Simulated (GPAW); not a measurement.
# The (110) face of bcc Ba (4-atom slab): surface electronic structure

Wanted: the bands by layer, the work function or ionisation potential, and valence spectra of the (110) face of bcc Ba (4-atom slab). Spin–orbit coupling is left out of the bands unless a step names it.

Main program and level: GPAW 26.7.0; DFT, PBEsol, PAW datasets of GPAW, plane waves, scalar-relativistic.

**1. The structure**

The cell holds 4 atoms: 4 Ba. Cell: a = 4.341 Å, b = 7.089 Å, c = 26.634 Å, α = 90.0°, β = 90.0°, γ = 144.7°. It derives from Ba. How the cell was made: stoichiometric; both faces alike. Regions: L1, 1 atom (1 Ba); L2, 1 atom (1 Ba); L3, 1 atom (1 Ba); rest, 1 atom (1 Ba). Vacuum lies along c.

As a file:

```xyz
4
Lattice="4.3414 0.0000 0.0000 -5.7885 4.0931 0.0000 0.0000 0.0000 26.6342" Properties=species:S:1:pos:R:3
Ba    0.0000    0.0000   18.6342
Ba   -2.8943    2.0465   15.0895
Ba    0.0000    0.0000   11.5447
Ba   -2.8943    2.0465    8.0000
```

**2. Relaxing the atoms**

The cut or typed positions aren't at rest, and spectra shift with geometry, so the relaxation comes first. 2 atoms are held to stand for the bulk.

Input file run.py:

```python
import json
import numpy as np
from ase import Atoms
from ase.parallel import paropen
from gpaw import GPAW, PW, FermiDirac, Mixer, MixerDif, setup_paths
from ase.constraints import FixAtoms
from ase.optimize import BFGS

setup_paths.insert(0, '.')
atoms = Atoms(['Ba', 'Ba', 'Ba', 'Ba'],
              cell=[[4.341385, 0.0, 0.0], [-5.788514, 4.093097, 0.0], [0.0, 0.0, 26.634179]],
              scaled_positions=[[0.0, 0.0, 0.699634], [0.0, 0.5, 0.566545], [0.0, 0.0, 0.433455], [0.0, 0.5, 0.300366]],
              pbc=(True, True, True))
params = dict(mode=PW(420),
              xc='PBEsol',
              kpts={'size': (12, 12, 1), 'gamma': True},
              occupations=FermiDirac(0.05),
              nbands=-8,
              maxiter=200,
              txt='gs.txt',
              mixer=Mixer(0.05, 8, 80))
atoms.set_constraint(FixAtoms([1, 2]))
atoms.calc = calc = GPAW(**params)
opt = BFGS(atoms, trajectory='relax.traj', logfile='relax.log')
done = opt.run(fmax=0.03, steps=45)
atoms.get_potential_energy()
ef = calc.get_fermi_level()
nk, ns = len(calc.get_ibz_k_points()), calc.get_number_of_spins()
out = dict(free=atoms.get_potential_energy(force_consistent=True), ef=ef, nel=calc.get_number_of_electrons(), cell=atoms.cell[:], frac=atoms.get_scaled_positions(wrap=False),
           eig=[[calc.get_eigenvalues(k, s) for k in range(nk)] for s in range(ns)], forces=atoms.get_forces(apply_constraint=False), done=bool(done))
out['v'] = calc.get_electrostatic_potential().mean(axis=(0, 1))
with paropen('out.json', 'w') as f:
    json.dump(out, f, default=lambda a: a.tolist())
```

Started as:

```console
gpaw-setup -f PBEsol Ba > setup.log
OMP_NUM_THREADS=1 mpirun -n 4 gpaw python run.py > run.log
```

Numbers of over 12 decimals in the logs are rounded to 6 here.

What it wrote:

```text
__  _  _
 | _ |_)|_||  |
 |__||  | ||/\| - 26.7.0

units:  Angstrom and eV
cores:  4
OpenMP: True

Versions:

Paths:

Git-hashes:

OMP_NUM_THREADS: 1

Environment variables:
  GPAW_CPUPY:          False
  GPAW_DEBUG:          False
  GPAW_MPI_BACKEND:    cgpaw
  GPAW_MPI_OPTIONS:    None
  GPAW_NO_C_EXTENSION: False
  GPAW_NO_GPU_MPI:     False
  GPAW_TRACE:          False
  GPAW_USE_GPUS:       False

Input parameters:
  mode=PW(ecut=420.0),
  kpts=MonkhorstPack(size=(12, 12, 1), gamma=True),
  maxiter=200,
  mixer=Pulay(name='pulay', nmaxold=8, beta=0.05, weight=80, sigma=0.015, g_ss=None),
  nbands=-8,
  occupations=Occupations(name='fermi-dirac', width=0.05, fixmagmom=False),
  xc=XC(name='PBEsol')

Diagonalizing LCAO Hamiltonian
Converting LCAO to pw mode

              Ba

         Ba

              Ba

         Ba

Atoms  # Å, Bohr magnetons
|   | symbol |         x |        y |         z |    initial magnetic moments |
|---|--------|-----------|----------|-----------|-----------------------------|
| 0 |     Ba |  0.000000 | 0.000000 | 18.634177 | ( 0.0000,  0.0000,  0.0000) |
| 1 |     Ba | -2.894257 | 2.046549 | 15.089461 | ( 0.0000,  0.0000,  0.0000) |
| 2 |     Ba |  0.000000 | 0.000000 | 11.544718 | ( 0.0000,  0.0000,  0.0000) |
| 3 |     Ba | -2.894257 | 2.046549 |  8.000002 | ( 0.0000,  0.0000,  0.0000) |

Unit cell  # Å
| periodic |         x |        y |         z |   lengths |     angles |
|----------|-----------|----------|-----------|-----------|------------|
|      yes |  4.341385 | 0.000000 |  0.000000 |  4.341385 |  90.000000 |
|      yes | -5.788514 | 4.093097 |  0.000000 |  7.089453 |  90.000000 |
|      yes |  0.000000 | 0.000000 | 26.634179 | 26.634179 | 144.735614 |

Number of symmetries: 2
Symmetry operations  # r_c * U_cc + t_c -> r_c
|   | kind |            matrix            |
|---|------|------------------------------|
| 0 |  E   |  1, 0, 0,  0, 1, 0,  0, 0, 1 |
| 1 |  C2  | -1, 0, 0,  0,-1, 0,  0, 0, 1 |

BZ-sampling:
  Number of BZ points: 144
  Number of IBZ points: 74

  Monkhorst-Pack size: [12, 12, 1]
  Monkhorst-Pack shift: [0.041667, 0.041667, 0.0]

K-points  # in reciprocal-cell coordinates
|     |                                coordinates |     weight |
|-----|--------------------------------------------|------------|
|   0 | ( -0.00000000,  -0.00000000,   0.00000000) | 0.00694444 |
|   1 | ( -0.00000000,   0.08333333,   0.00000000) | 0.01388889 |
|   2 | ( -0.00000000,   0.16666667,   0.00000000) | 0.01388889 |
|   3 | ( -0.00000000,   0.25000000,   0.00000000) | 0.01388889 |
|   4 | ( -0.00000000,   0.33333333,   0.00000000) | 0.01388889 |
|   5 | ( -0.00000000,   0.41666667,   0.00000000) | 0.01388889 |
|   6 | ( -0.00000000,   0.50000000,   0.00000000) | 0.00694444 |
|   7 | (  0.08333333,  -0.41666667,   0.00000000) | 0.01388889 |
|   8 | (  0.08333333,  -0.33333333,   0.00000000) | 0.01388889 |
|   9 | (  0.08333333,  -0.25000000,   0.00000000) | 0.01388889 |
| ... |                                            |            |
|  73 | (  0.50000000,   0.50000000,   0.00000000) | 0.00694444 |

Plane wave coefficients: 9290
Cutoff: 420.0 eV

Spin-components: 1 (collinear spins)
Bands:           28
Projectors:      24
Spin-degeneracy: 2
Datatype:        complex128

  Storage: CPU
  Wave functions: 307_750_016 bytes (76_937_504 per core)
  Projectors: 208_830_368 bytes (52_207_592 per core)

Parallelization:
  kpt:    4
  domain: 1
  band:   1

Density:
  Valence electrons: 40.0
  Components: 1
  Grid points: [ 21  35 126]
  Charge: 0.0  # |e|

Potential:
  Grid points: [ 21  35 126]

species:
  Ba:
    name:    Barium
    Z:       56.0
    valence: 10
    core:    46
    charge:  0.0  # [|e|]
    compensation charges:
      type: gauss
      rc: 0.37  # [Å]
      lmax: 2
    cutoffs:
      filter: 2.06  # [Å]
      core: 2.33  # [Å]
    projectors
    | kind |    occ | energy [eV] | rcut [Å] |
    |------|--------|-------------|----------|
    |   5s |  2.000 |     -33.673 |    1.164 |
    |   6s |  2.000 |      -3.245 |    1.164 |
    |   5p |  6.000 |     -18.749 |    1.164 |
    |    p |        |       0.000 |    1.164 |
    |    d |        |       0.000 |    1.164 |
    |    d |        |      27.211 |    1.164 |

    Using partial waves for Ba as LCAO basis

Reference energy: -884762.912108  # eV

eigensolver:
  PPCG
  Converge bands: occupied
  niter=2

density mixing:
  Pulay-Mixer
  Linear mixing parameters: 0.05
  Old densities: 8
  Fourier metric: weight=80, sigma=0.015

occupation numbers:
  Fermi-Dirac:
    width: 0.0500  # eV

poisson solver:
  ecut: 3360.0  # eV

xc functional:
  name: PBEsol with 2 nearest neighbor stencil

Initialization done in: 4.815 s

convergence criteria:
- Maximum [total energy] change in last 3 cyles: 0.0005 eV / valence electron
- Maximum integral of absolute [dens]ity change: 0.0001 electrons / valence electron
- Maximum integral of absolute [eigenst]ate change: 4e-08 eV^2 / valence electron
maximum number of iterations: 200

SCF iterations
|iter     |     time |      energy | eigst |  dens |
|---------|----------|-------------|-------|-------|
|iter:   1|       0s |   -7.063759 | +0.09 |       |
|iter:   2|      11s |   -8.057452 | -0.85 | -1.19 |
|iter:   3|      22s |   -8.226247 | -1.48 | -1.18 |
|iter:   4|      33s |   -8.077417 | -2.22 | -1.20 |
|iter:   5|      44s |   -7.705579 | -1.94 | -1.27 |
|iter:   6|      56s |   -7.697115 | -3.05 | -1.54 |
|iter:   7|      67s |   -7.650237 | -3.70 | -1.55 |
|iter:   8|      79s |   -7.599961 | -2.68 | -1.65 |
|iter:   9|      90s |   -7.596724 | -4.32 | -1.88 |
|iter:  10|     102s |   -7.584871c| -4.16 | -1.91 |
|iter:  11|     113s |   -7.581939c| -4.10 | -2.13 |
|iter:  12|     124s |   -7.582700c| -4.73 | -2.38 |
|iter:  13|     136s |   -7.582419c| -5.36 | -2.63 |
|iter:  14|     147s |   -7.582633c| -5.70 | -2.84 |
|iter:  15|     158s |   -7.582585c| -6.13 | -3.19 |
|iter:  16|     169s |   -7.582611c| -7.08 | -3.34 |
|iter:  17|     180s |   -7.582623c| -6.67 | -3.41 |
|iter:  18|     191s |   -7.582622c| -7.40c| -3.55 |
|iter:  19|     202s |   -7.582629c| -7.07 | -3.64 |
|iter:  20|     214s |   -7.582633c| -7.72c| -3.84 |
|iter:  21|     219s |   -7.582634c| -7.63c| -3.97 |
|iter:  22|     230s |   -7.582635c| -7.96c| -4.08c|

Converged in 22 steps
SCF loop duration: 241.122 s (10.960 s/step)
Energy contributions relative to reference atoms: (reference = -884762.912108)

Energy contributions:
  Kinetic:          -1.829171
  Coulomb:           8.931464
  Zero:             -0.329212
  External:          0.000000
  Xc:              -14.333800
  Entropy:          -0.043832
  Spinorbit:         0.000000
  ----------------------------
  Free energy:      -7.604551
  Extrapolated:     -7.582635

dipole moment: (-35.056379, -49.577217, 0.000003)  # |e|*Ang

Fermi level: 1.591
Eigenvalues  # (at kpt = [-0.000, -0.000, 0.000])
| band index |      eig [eV] | occ [0-2] |
|------------|---------------|-----------|
|          0 |       -27.636 |     2.000 |
|        ... |               |           |
|         12 |       -12.293 |     2.000 |
|         13 |       -12.225 |     2.000 |
|         14 |       -12.194 |     2.000 |
|         15 |       -12.192 |     2.000 |
|         16 |        -1.033 |     2.000 |
|         17 |        -0.607 |     2.000 |
|         18 |        -0.004 |     2.000 |
|         19 |         0.517 |     2.000 |
|         20 |         2.014 |     0.000 |
|         21 |         2.031 |     0.000 |
|         22 |         2.273 |     0.000 |
|         23 |         2.403 |     0.000 |
|         24 |         2.649 |     0.000 |
|         25 |         2.770 |     0.000 |
|         26 |         2.797 |     0.000 |
[...]
No gap
No difference between direct/indirect transitions

Forces  # eV/Ang
|       x |       y |        z |
|---------|---------|----------|
| 0.00000 | 0.00000 | -0.13227 |  # Ba   0
| 0.00000 | 0.00000 |  0.07416 |  # Ba   1
| 0.00000 | 0.00000 | -0.07441 |  # Ba   2
| 0.00000 | 0.00000 |  0.13247 |  # Ba   3

Force computation time: 0.658  # s

              Ba

         Ba

              Ba

         Ba

Atoms  # Å, Bohr magnetons
|   | symbol |         x |        y |         z |    initial magnetic moments |
|---|--------|-----------|----------|-----------|-----------------------------|
| 0 |     Ba |  0.000000 | 0.000000 | 18.632288 | ( 0.0000,  0.0000,  0.0000) |
| 1 |     Ba | -2.894257 | 2.046549 | 15.089461 | ( 0.0000,  0.0000,  0.0000) |
| 2 |     Ba |  0.000000 | 0.000000 | 11.544718 | ( 0.0000,  0.0000,  0.0000) |
| 3 |     Ba | -2.894257 | 2.046549 |  8.001894 | ( 0.0000,  0.0000,  0.0000) |

Unit cell  # Å
| periodic |         x |        y |         z |   lengths |     angles |
|----------|-----------|----------|-----------|-----------|------------|
|      yes |  4.341385 | 0.000000 |  0.000000 |  4.341385 |  90.000000 |
|      yes | -5.788514 | 4.093097 |  0.000000 |  7.089453 |  90.000000 |
|      yes |  0.000000 | 0.000000 | 26.634179 | 26.634179 | 144.735614 |

Initialization done in: 1.593 s

convergence criteria:
- Maximum [total energy] change in last 3 cyles: 0.0005 eV / valence electron
- Maximum integral of absolute [dens]ity change: 0.0001 electrons / valence electron
- Maximum integral of absolute [eigenst]ate change: 4e-08 eV^2 / valence electron
maximum number of iterations: 200

SCF iterations
|iter     |     time |      energy | eigst |  dens |
|---------|----------|-------------|-------|-------|
|iter:   1|     243s |   -7.583280c| -5.30 |       |
|iter:   2|     254s |   -7.583147c| -6.09 | -3.20 |
|iter:   3|     264s |   -7.583144c| -6.95 | -3.42 |
|iter:   4|     275s |   -7.583138c| -7.55c| -3.57 |
|iter:   5|     286s |   -7.583122c| -7.12 | -3.74 |
|iter:   6|     291s |   -7.583121c| -7.83c| -4.40c|

Converged in 6 steps
SCF loop duration: 58.201 s (9.700 s/step)
Energy contributions relative to reference atoms: (reference = -884762.912108)

Energy contributions:
  Kinetic:          -2.015620
  Coulomb:           9.089920
  Zero:             -0.304443
  External:          0.000000
  Xc:              -14.331064
  Entropy:          -0.043831
  Spinorbit:         0.000000
  ----------------------------
  Free energy:      -7.605037
  Extrapolated:     -7.583121

dipole moment: (-35.056449, -49.576185, 0.004906)  # |e|*Ang

Fermi level: 1.590
Eigenvalues  # (at kpt = [-0.000, -0.000, 0.000])
| band index |      eig [eV] | occ [0-2] |
|------------|---------------|-----------|
[...]
|        ... |               |           |
[...]
No gap
No difference between direct/indirect transitions

Forces  # eV/Ang
|       x |       y |        z |
|---------|---------|----------|
| 0.00000 | 0.00000 | -0.13339 |  # Ba   0
| 0.00000 | 0.00000 |  0.07606 |  # Ba   1
| 0.00000 | 0.00000 | -0.07565 |  # Ba   2
| 0.00000 | 0.00000 |  0.13315 |  # Ba   3

Force computation time: 0.641  # s

              Ba

         Ba

              Ba

         Ba

Atoms  # Å, Bohr magnetons
|   | symbol |         x |        y |         z |    initial magnetic moments |
|---|--------|-----------|----------|-----------|-----------------------------|
| 0 |     Ba |  0.000000 | 0.000000 | 18.432288 | ( 0.0000,  0.0000,  0.0000) |
| 1 |     Ba | -2.894257 | 2.046549 | 15.089461 | ( 0.0000,  0.0000,  0.0000) |
| 2 |     Ba |  0.000000 | 0.000000 | 11.544718 | ( 0.0000,  0.0000,  0.0000) |
| 3 |     Ba | -2.894257 | 2.046549 |  8.201532 | ( 0.0000,  0.0000,  0.0000) |

Unit cell  # Å
| periodic |         x |        y |         z |   lengths |     angles |
|----------|-----------|----------|-----------|-----------|------------|
|      yes |  4.341385 | 0.000000 |  0.000000 |  4.341385 |  90.000000 |
|      yes | -5.788514 | 4.093097 |  0.000000 |  7.089453 |  90.000000 |
|      yes |  0.000000 | 0.000000 | 26.634179 | 26.634179 | 144.735614 |

Initialization done in: 1.645 s

convergence criteria:
- Maximum [total energy] change in last 3 cyles: 0.0005 eV / valence electron
- Maximum integral of absolute [dens]ity change: 0.0001 electrons / valence electron
- Maximum integral of absolute [eigenst]ate change: 4e-08 eV^2 / valence electron
maximum number of iterations: 200

SCF iterations
|iter     |     time |      energy | eigst |  dens |
|---------|----------|-------------|-------|-------|
|iter:   1|     304s |   -8.211242 | -1.34 |       |
|iter:   2|     315s |   -7.772448 | -2.37 | -1.29 |
|iter:   3|     327s |   -7.703652 | -3.32 | -1.52 |
|iter:   4|     339s |   -7.616847 | -2.86 | -1.63 |
|iter:   5|     350s |   -7.612384 | -4.29 | -2.16 |
|iter:   6|     362s |   -7.606644c| -4.15 | -2.31 |
|iter:   7|     373s |   -7.605459c| -4.67 | -2.50 |
|iter:   8|     384s |   -7.606882c| -4.30 | -2.64 |
|iter:   9|     395s |   -7.605440c| -4.51 | -2.44 |
|iter:  10|     407s |   -7.605417c| -5.86 | -3.01 |
|iter:  11|     418s |   -7.605382c| -5.98 | -2.98 |
|iter:  12|     429s |   -7.605428c| -6.36 | -3.25 |
|iter:  13|     441s |   -7.605438c| -6.67 | -3.60 |
|iter:  14|     451s |   -7.605438c| -7.77c| -3.91 |
|iter:  15|     461s |   -7.605440c| -7.76c| -3.93 |
|iter:  16|     467s |   -7.605440c| -8.25c| -4.53c|

Converged in 16 steps
SCF loop duration: 173.415 s (10.838 s/step)
Energy contributions relative to reference atoms: (reference = -884762.912108)

Energy contributions:
  Kinetic:          -0.434810
  Coulomb:           8.163725
  Zero:             -0.305314
  External:          0.000000
  Xc:              -15.007117
  Entropy:          -0.043849
  Spinorbit:         0.000000
  ----------------------------
  Free energy:      -7.627365
  Extrapolated:     -7.605440

dipole moment: (-35.056476, -49.577516, -0.000734)  # |e|*Ang

Fermi level: 1.574
Eigenvalues  # (at kpt = [-0.000, -0.000, 0.000])
| band index |      eig [eV] | occ [0-2] |
|------------|---------------|-----------|
[...]
|        ... |               |           |
[...]
|         20 |         2.014 |     0.000 |
|         21 |         2.016 |     0.000 |
|         22 |         2.224 |     0.000 |
|         23 |         2.366 |     0.000 |
|         24 |         2.766 |     0.000 |
|         25 |         2.872 |     0.000 |
|         26 |         3.079 |     0.000 |
|         27 |         3.391 |     0.000 |

No gap
No difference between direct/indirect transitions

Forces  # eV/Ang
|       x |       y |        z |
|---------|---------|----------|
| 0.00000 | 0.00000 |  0.02607 |  # Ba   0
| 0.00000 | 0.00000 | -0.08799 |  # Ba   1
| 0.00000 | 0.00000 |  0.08680 |  # Ba   2
| 0.00000 | 0.00000 | -0.02445 |  # Ba   3

Force computation time: 0.642  # s
```

Elapsed: 8.1 min, on 4 MPI ranks of Intel Xeon Platinum 8259CL at 2.50GHz (Skylake/Cascade Lake), shared host.

The steps of the relaxation:

```csv
step,energy less that of the first step (eV),largest force (eV/Å)
1,0.0000,0.1325
2,-0.0005,0.1334
3,-0.0228,0.0261
```

The atoms that moved most (Å):

| atom | dx | dy | dz | length |
| --- | --- | --- | --- | --- |
| Ba1 | 0.000 | 0.000 | -0.202 | 0.202 |
| Ba4 | 0.000 | 0.000 | 0.202 | 0.202 |

The relaxed structure:

```
Ba
1.0
     4.34138    0.00000    0.00000
    -5.78851    4.09310    0.00000
     0.00000    0.00000   26.63418
Ba
4
Direct
  0.00000 0.00000 0.69205
  0.00000 0.50000 0.56654
  0.00000 0.00000 0.43345
  0.00000 0.50000 0.30793
```

Numbers from this step:

- free energy: -7.627 eV
- Fermi energy: 1.574 eV
- work function, upper face: 2.434 eV
- work function, lower face: 2.434 eV

The relaxation ends 5.7 meV an atom lower, with a reported largest force of 0.026 eV/Å.

[end of part 1 of 3]

[Logs are printed without paths, hosts, clocks, repeated set-up lines and the standing remarks that a program may print on its own settings, such as how far it seeks lower states.]

[Hosts, paths, dates, database ids (printed as entryN), source tags and the programs' standing remarks are cut or masked in the printed files.]

[Maps of the electrostatic potential energy from the unnamed code leave out the sawtooth potential of an applied field or a dipole correction, so their vacuum need not be flat; work functions include it.]
